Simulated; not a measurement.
# Collinear magnetic orders of EuAgAs, part 2 of 2

Does EuAgAs prefer parallel or opposed moments?

Plane-wave spin-polarised DFT; first run at PBEsol with U = 6 eV on Eu f; each input names its own settings.

So far, largest site moment (μB): step 2 (start 1: ferro ++) 6.93; step 3 (order 2, typed as antiferro +−) 6.94.

In doubt: couplings from runs with rigid moments are approximate, which bears on exchange couplings and what follows from them.

### Step 4. Order 3, typed as antiferro q=(0,0,1/2) +−+−

Level of this step: PBEsol with U = 6 eV on Eu f; plane-wave spin-polarised DFT, collinear, default PAW files, self-consistent single point.

Wavevectors q are in fractions of the reciprocal vectors of the first cell as typed.

This order needs a doubled cell of 12 atoms.

File input.yaml:

```yaml
crystal:
  lattice:
    - [4.516, 0.0, 0.0]
    - [-2.258, 3.9109707235, 0.0]
    - [0.0, 0.0, 16.214]
  atoms:
    - { symbol: Eu, position: [0.0, 0.0, 0.0], spin: 7.0 }
    - { symbol: Eu, position: [0.0, 0.0, 0.5], spin: -7.0 }
    - { symbol: Eu, position: [0.0, 0.0, 0.25], spin: 7.0 }
    - { symbol: Eu, position: [0.0, 0.0, 0.75], spin: -7.0 }
    - { symbol: Ag, position: [0.3333333333, 0.6666666667, 0.375] }
    - { symbol: Ag, position: [0.3333333333, 0.6666666667, 0.875] }
    - { symbol: Ag, position: [0.6666666667, 0.3333333333, 0.125] }
    - { symbol: Ag, position: [0.6666666667, 0.3333333333, 0.625] }
    - { symbol: As, position: [0.3333333333, 0.6666666667, 0.125] }
    - { symbol: As, position: [0.3333333333, 0.6666666667, 0.625] }
    - { symbol: As, position: [0.6666666667, 0.3333333333, 0.375] }
    - { symbol: As, position: [0.6666666667, 0.3333333333, 0.875] }
magnetization:
  spin_polarized: true
kpoints:
  mp_grid: { grid: [12, 12, 3] }
hamiltonian:
  xc: pbesol
  hubbard:
    sites: [{ species: Eu, l: f, u_eff: 6.0 }]
    projectors: ortho-atomic
scf:
  occupations: { method: fermi_dirac, width: 0.15 }
  lower_state_search: "off"
checkpoint:
  write: ground.run
  compress: false
  write_wavefunctions: false
  write_every: 100000
```

Started as:

```sh
$ dft run input.yaml --threads 4 --pin off --max-ram 8192MiB --backend cpu --events-out ev --progress --plain --runs-dir out
```

Numbers of over 12 decimals in the logs are rounded to 6 here.

What it wrote:

```text
[...]
Crystal: 12 atoms, lattice volume = 286.371 Å³
Basis set: ecut = 420 eV, 5569 PW (Γ)
Bands: 140, of which v1, the nominal top of the filled ones, is band 102 counted from 1 (101 counted from 0)
Symmetry: 12 space group operations
[...]
k-points: 38 of 432 (time reversal used)
[...]
Starting moments: Σ|m| = 28 μB on 4 of 12 sites
[...]
k-point 1 ↑: bands = [... 98 lower, 12.5339, 12.5339, 12.7545, 12.8830, 12.8830, 13.0775, 13.4007, 13.4574, ... 36 higher]
  k-point 2 ↑: bands = [... 98 lower, 11.9381, 12.1290, 12.1385, 12.6057, 13.2187, 13.6243, 13.6558, 13.8330, ... 36 higher]
  k-point 37 ↓: bands = [... 98 lower, 11.2203, 11.2259, 11.3716, 11.3771, 13.6891, 13.7341, 14.1298, 14.1896, ... 36 higher]
Occupation matrices written to <dir>
[key lines of the parts left out:]
SCF converged after 17 iterations (15 of them on 140 bands)
Magnetization: 0.0000 μB (102.0000 up, 102.0000 down)
Free energy (F): -84007.238246 eV
Fermi energy:    12.655406 eV
```

Run time: 2.7 min. Hardware: 4 threads of Arm Neoverse V1, shared host; peak memory 2.7 GiB.

Site moment by atom:

```
atom  site moment (μB)
 Eu1              6.94
 Eu2             -6.94
 Eu3              6.94
 Eu4             -6.94
 Ag5              0.00
 Ag6              0.00
 Ag7             -0.01
 Ag8              0.01
 As9             -0.04
As10              0.04
As11              0.00
As12              0.00
```

The run ends antiferromagnetic, with moments up to 6.94 μB, 0.0891 meV an atom above the first run in free energy.

### Step 5. Run 4 (antiferro q=(0,1/2,1/2) +−+−)

The cell is doubled to 12 atoms to hold this order.

This run holds the same structure in another cell (b 4.516 → 9.032 Å, c 16.214 → 9.280 Å, α 90.0 → 60.9°, β 90.0 → 104.1°).

input.yaml, the sections that differ from step 4:

```yaml
crystal:
  lattice:
    - [4.516, 0.0, 0.0]
    - [-4.516, 7.821941447, 0.0]
    - [-2.258, 3.9109707235, 8.107]
  atoms:
    - { symbol: Eu, position: [0.0, 0.0, 0.0], spin: 7.0 }
    - { symbol: Eu, position: [0.0, 0.5, 0.0], spin: -7.0 }
    - { symbol: Eu, position: [0.0, 0.75, 0.5], spin: 7.0 }
    - { symbol: Eu, position: [0.0, 0.25, 0.5], spin: -7.0 }
    - { symbol: Ag, position: [0.3333333333, 0.9583333334, 0.75] }
    - { symbol: Ag, position: [0.3333333333, 0.4583333333, 0.75] }
    - { symbol: Ag, position: [0.6666666667, 0.0416666666, 0.25] }
    - { symbol: Ag, position: [0.6666666667, 0.5416666666, 0.25] }
    - { symbol: As, position: [0.3333333333, 0.2083333333, 0.25] }
    - { symbol: As, position: [0.3333333333, 0.7083333333, 0.25] }
    - { symbol: As, position: [0.6666666667, 0.7916666666, 0.75] }
    - { symbol: As, position: [0.6666666667, 0.2916666666, 0.75] }
kpoints:
  mp_grid: { grid: [12, 6, 12] }
# magnetization, hamiltonian, scf, checkpoint: as in step 4
```

What it wrote:

```text
band count auto-derived: 142, from the close of a first SCF at 140 (N_el = 204.0; filled up to band 102; 140 by the electrons, moments and atoms)
Engine: dft, aarch64-unknown-linux-gnu
Pseudopotentials: kind: paw
Pseudopotential: Eu, paw, valence charge 17, recommended cutoff 420 eV (normal), Eu.paw
Pseudopotential: Ag, paw, valence charge 19, recommended cutoff 420 eV (normal), Ag.paw
Pseudopotential: As, paw, valence charge 15, recommended cutoff 420 eV (normal), As.paw
Functional definition: PBEsol
  exchange = pbesol_x
  correlation = pbesol_c
[...]
SCF iter  15: F=—  HF=-84007.230622 eV  |F-HF|=—  |Δ(HF+E_count)|=   8.72e-6  Δρ=2.56e-5 (↑2.56e-5 ↓2.56e-5)  dr2=2.07e-6  dr2_m=1.19e-6  M=0.000 μB ∫|m|=28.487 μB  β_m=0.74  ethr=6.45e-9  ⟨swp⟩=2.5  Hψ=33325  notcnv=0  defer=2596
SCF iter  16: F=—  HF=-84007.230621 eV  |F-HF|=—  |Δ(HF+E_count)|=   2.46e-7  Δρ=8.74e-6 (↑8.74e-6 ↓8.74e-6)  dr2=3.68e-7  dr2_m=1.37e-7  M=0.000 μB ∫|m|=28.487 μB  β_m=0.80  ethr=1.01e-9  ⟨swp⟩=2.5  Hψ=33487  notcnv=0  defer=2596
SCF iter  17: F=—  HF=-84007.230621 eV  |F-HF|=—  |Δ(HF+E_count)|=   4.36e-8  Δρ=2.40e-6 (↑2.40e-6 ↓2.40e-6)  dr2=1.07e-7  dr2_m=4.71e-9  M=0.000 μB ∫|m|=28.488 μB  β_m=0.89  ethr=1.80e-10  ⟨swp⟩=2.0  Hψ=32534  notcnv=0  defer=2596
```

It took 6.5 min on 4 threads; peak memory 7 GiB.

Residual by cycle:

cycle, log10 residual and a bar from the least value:
```
        1        1.5 ##############################
        2        0.9 ############################
        4       -0.2 ########################
        5       -1.2 #####################
        7       -1.6 ###################
        8       -2.4 ################
       10       -2.9 ##############
       11       -3.7 ###########
       13       -4.6 ########
       14       -4.9 #######
       16       -6.4 ##
       17       -7.0
```

The run was cut off at its time limit.

After 17 cycles the residual stands at 1.1e-7.

### Step 6. Order 5, typed as antiferro q=(0,1/2,0) +−+−

This order needs a doubled cell of 12 atoms.

This run holds the same structure in another cell (b 4.516 → 9.032 Å, c 16.214 → 8.107 Å).

input.yaml, the sections that differ from step 5:

```yaml
crystal:
  lattice:
    - [4.516, 0.0, 0.0]
    - [-4.516, 7.821941447, 0.0]
    - [0.0, 0.0, 8.107]
  atoms:
    - { symbol: Eu, position: [0.0, 0.0, 0.0], spin: 7.0 }
    - { symbol: Eu, position: [0.0, 0.5, 0.0], spin: -7.0 }
    - { symbol: Eu, position: [0.0, 0.0, 0.5], spin: 7.0 }
    - { symbol: Eu, position: [0.0, 0.5, 0.5], spin: -7.0 }
    - { symbol: Ag, position: [0.3333333333, 0.3333333334, 0.75] }
    - { symbol: Ag, position: [0.3333333333, 0.8333333333, 0.75] }
    - { symbol: Ag, position: [0.6666666667, 0.1666666666, 0.25] }
    - { symbol: Ag, position: [0.6666666667, 0.6666666666, 0.25] }
    - { symbol: As, position: [0.3333333333, 0.3333333334, 0.25] }
    - { symbol: As, position: [0.3333333333, 0.8333333333, 0.25] }
    - { symbol: As, position: [0.6666666667, 0.1666666666, 0.75] }
    - { symbol: As, position: [0.6666666667, 0.6666666666, 0.75] }
kpoints:
  mp_grid: { grid: [12, 6, 6] }
# magnetization, hamiltonian, scf, checkpoint: as in step 5
```

What it wrote:

```text
band count auto-derived: 142, from the close of a first SCF at 140 (N_el = 204.0; filled up to band 102; 140 by the electrons, moments and atoms)
Engine: dft, aarch64-unknown-linux-gnu
Pseudopotentials: kind: paw
Pseudopotential: Eu, paw, valence charge 17, recommended cutoff 420 eV (normal), Eu.paw
Pseudopotential: Ag, paw, valence charge 19, recommended cutoff 420 eV (normal), Ag.paw
[...]
preconditioner: auto → Kerker (q_TF=auto, 2.578 Å⁻¹)  [metal: Δε(μ)=0.099 eV  Ē_g=11.942 eV  σ=0.150 eV  W_gap=0.16  n_scr=78 (ndim 8)  ℏωp=24.4 eV  f_vac=0.000  D(μ)=0.74/eV (n_scr^D=0)]
spin=Collinear: Kerker preconditioning applied to the charge; magnetization (m = ρ↑ − ρ↓) channel mixes plain (no charge-response kernel on spin).
[key lines of the parts left out:]
SCF converged after 15 iterations
Magnetization: 0.0000 μB (102.0000 up, 102.0000 down)
Free energy (F): -84007.235343 eV
Fermi energy:    12.665930 eV
```

It took 6.5 min on 4 threads; peak memory 6.1 GiB.

The run was cut off at the time limit after its SCF loop had closed; no result of it is taken.

### Step 7. Run 6 (antiferro q=(0,1/2,0) +−−+)

A self-consistent run from these starting moments shows which magnetic state they lead to.

This order needs a doubled cell of 12 atoms.

This run holds the same structure in another cell (b 4.516 → 9.032 Å, c 16.214 → 8.107 Å).

input.yaml: that of step 6 with these lines changed.

```diff
@@ -8,4 +8,4 @@
     - { symbol: Eu, position: [0.0, 0.5, 0.0], spin: -7.0 }
-    - { symbol: Eu, position: [0.0, 0.0, 0.5], spin: 7.0 }
-    - { symbol: Eu, position: [0.0, 0.5, 0.5], spin: -7.0 }
+    - { symbol: Eu, position: [0.0, 0.0, 0.5], spin: -7.0 }
+    - { symbol: Eu, position: [0.0, 0.5, 0.5], spin: 7.0 }
     - { symbol: Ag, position: [0.3333333333, 0.3333333334, 0.75] }
```

What it wrote:

```text
[...]
Crystal: 12 atoms, lattice volume = 286.371 Å³
Basis set: ecut = 420 eV, 5579 PW (Γ)
Bands: 140, of which v1, the nominal top of the filled ones, is band 102 counted from 1 (101 counted from 0)
Symmetry: 8 space group operations
[...]
k-points: 100 of 432
[...]
Starting moments: Σ|m| = 28 μB on 4 of 12 sites
[...]
k-point 1 ↑: bands = [... 98 lower, 11.8331, 11.8369, 12.7688, 12.8305, 12.8470, 12.9009, 13.2755, 13.4471, ... 36 higher]
  k-point 2 ↑: bands = [... 98 lower, 12.0143, 12.0143, 12.5703, 12.5756, 13.0717, 13.0757, 13.2206, 13.3983, ... 36 higher]
  k-point 99 ↓: bands = [... 98 lower, 11.3002, 11.3002, 11.4797, 11.4797, 13.3675, 13.3675, 13.6827, 13.6827, ... 36 higher]
Occupation matrices written to <dir>
[key lines of the parts left out:]
SCF converged after 17 iterations (15 of them on 140 bands)
Magnetization: 0.0000 μB (102.0000 up, 102.0000 down)
Free energy (F): -84007.227306 eV
Fermi energy:    12.671287 eV
```

Run time: 3.6 min. Hardware: 4 threads; peak memory 5.6 GiB.

The run ends antiferromagnetic, with moments up to 6.94 μB, 1.00 meV an atom above the first run in free energy.

### Step 8. Ranking

Lowest of the starts tried; no proof of the ground state. Ranking, by row:

```
               typed order        final state  order kept  energy over the lowest (meV an atom)  energy (meV a magnetic atom)  largest moment (μB)  net moment (μB a cell)  atoms
                  ferro ++      ferromagnetic         yes                                     0                             0                6.935                   14.02      6
antiferro q=(0,0,1/2) +-+-  antiferromagnetic         yes                                 0.089                         0.267                 6.94                       0     12
              antiferro +-  antiferromagnetic         yes                                 0.339                         1.016                6.942                       0      6
antiferro q=(0,1/2,0) +--+  antiferromagnetic         yes                                 1.001                         3.002                6.936                       0     12
```

### Step 9. Do the couplings give these energies?

Couplings from a run on the lowest state (rigid moments), the nearest shells, then any above a tenth of the largest J:

```
 pair  distance (Å)  mean J (meV)  range within the shell (meV)
Eu–Eu          4.05         0.472                             0
Eu–Eu          4.52         0.172                             0
Eu–Eu          6.07       -0.0309                             0
Eu–Eu          7.82       -0.0330                             0
Eu–Eu          8.11        0.0184                             0
Eu–Eu          8.81        0.0183                             0
Eu–Eu          9.03        0.0131                             0
Eu–Eu          9.28      -0.00347                             0
```

With E = −Σ J e·e over ordered pairs, summed pair by pair out to 11.27 Å, the orders cost (meV a magnetic atom):

```
               typed order  self-consistent  from the couplings
                  ferro ++              0.0                 0.0
antiferro q=(0,0,1/2) +-+-              0.3                 0.7
              antiferro +-              1.0                 1.7
antiferro q=(0,1/2,0) +--+              3.0                 2.8
```

### Step 10. Summary of results

| Item | Value |
| --- | --- |
| lowest state found | ferromagnetic (typed ferro ++) |
| largest site moment in that state | 6.93 μB |
| net moment a cell in that state | 14.0 μB |
| next state | antiferromagnetic, 0.267 meV a magnetic atom higher |

What this shows: Of the runs that finished, the ferromagnetic state from the start «ferro ++» lies lowest, with moments up to 6.93 μB, 0.27 meV a magnetic atom below the next, an antiferromagnetic state. The two lowest states lie so close that the mesh, the functional or spin–orbit coupling could swap them. The moments on Eu change by no more than 1 % between the orders, so they keep their size. The couplings rank the orders as the self-consistent runs do; the largest miss is 0.665 meV, on an order at 1.02 meV. Not in the ranking, since the run did not finish: «antiferro q=(0,1/2,1/2) +−+−» and «antiferro q=(0,1/2,0) +−+−». The smearing matters: by the energies extrapolated to zero width, «antiferro q=(0,0,1/2) +−+−» would come first. These are free energies at a smearing of 0.15 eV; extrapolated to zero width the step to the next state is -0.0542 meV a magnetic atom.

Caveats: Only free energies at a smearing of 0.15 eV are compared; with states at the Fermi level the differences shift at zero width. Only 4 distinct end states were reached, which is no proof of the ground state: further patterns and wavevectors are not in the ranking. The cell is a database entry; whether it is the phase that this substance takes at low temperature was not checked, so the results belong to this structure alone. The program's own search for lower states was off in the run that this rests on. The 4f shell is half filled, so it carries no orbital moment to first order.

[Logs and program files are shortened in this print: banners, set-up blocks, solver, clock and traceback lines can be left out without a mark of their own.]

[Logs are printed without paths, hosts, clocks, repeated set-up lines and the standing remarks that a program may print on its own settings, such as how far it seeks lower states.]

[Hosts, paths, dates, database ids (printed as entryN), source tags and the programs' standing remarks are cut or masked in the printed files.]

[Where a cell is said to come from a database of computed structures, the database is the Materials Project.]
